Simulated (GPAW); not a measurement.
**RbCl (Fm-3m): refractive index against wavelength**

The refractive index of RbCl (Fm-3m) below the direct gap (4.60 eV on the mesh) is read from one computed spectrum, n = √(Re ε).

Cell: a, b, c = 4.630, 4.630, 4.630 Å (primitive vectors), 2 atoms.

Method: GPAW 26.7.0, LDA, RPA, k-mesh 10×10×10, local fields up to 50 eV, Lorentzian half width 0.2 eV.

Launch of the response step: `OMP_NUM_THREADS=1 python df.py`. The run took 98 s, its band step included, on 1 thread of Arm Neoverse V1, with other jobs on the host.

```
wavelength (nm)  photon energy E (eV)       n
           1064                 1.165  1.5228
            850                 1.459  1.5268
            700                 1.771  1.5323
            633                 1.959  1.5363
            532                 2.331  1.5457
            450                 2.755  1.5595
            405                 3.061       ?
```

In the single-oscillator model n² − 1 = E₀E_d/(E₀² − E²), so 1/(n² − 1) = E₀/E_d − E²/(E₀E_d) is linear in E².

Working, on the rows shown:

| x = E² (eV²) | y = 1/(n² − 1) |
| --- | --- |
| 1.35784 | 0.758196 |
| 2.12762 | 0.751248 |
| 3.13716 | 0.741871 |
| 3.83641 | 0.735176 |
| 5.43137 | 0.719845 |
| 7.59115 | 0.698304 |

Means: x̄ = 3.9136, ȳ = 0.73411. Σ(x − x̄)(y − ȳ) = -0.2516, Σ(x − x̄)² = 26.16. Slope = -0.2516 / 26.16 = -0.009618; intercept = ȳ − slope · x̄ = 0.77175. Turned back into n, the line misses the rows shown by at most 0.00028.

Problem. Predict the last column of the withheld row from the fit.

Solution. At x = 9.3718 the line gives y = 0.68161, that is 1.5707. The run gave 1.5720, so the extrapolation is off by 0.0013, 3 % of the range in the table.

Refitted with all rows, the slope is -0.009789 and the intercept 0.77228. These give E₀ = √(intercept/−slope) = 8.88 eV and E_d = E₀/intercept = 11.5 eV; E₀ is 1.9 times the direct gap. The electronic limit at long wavelengths, without lattice vibrations, is n = √(1 + 1/intercept) = 1.515. The cell comes from an older database entry, whose edges can be off by a per cent or so. Excitons are left out; LDA gaps are as a rule too small. The values come from a sum over the points of one k-mesh and carry its error, which grows as the direct gap shrinks. Spin-orbit coupling is left out.

[Logs are printed without paths, hosts, clocks, repeated set-up lines and the standing remarks that a program may print on its own settings, such as how far it seeks lower states.]
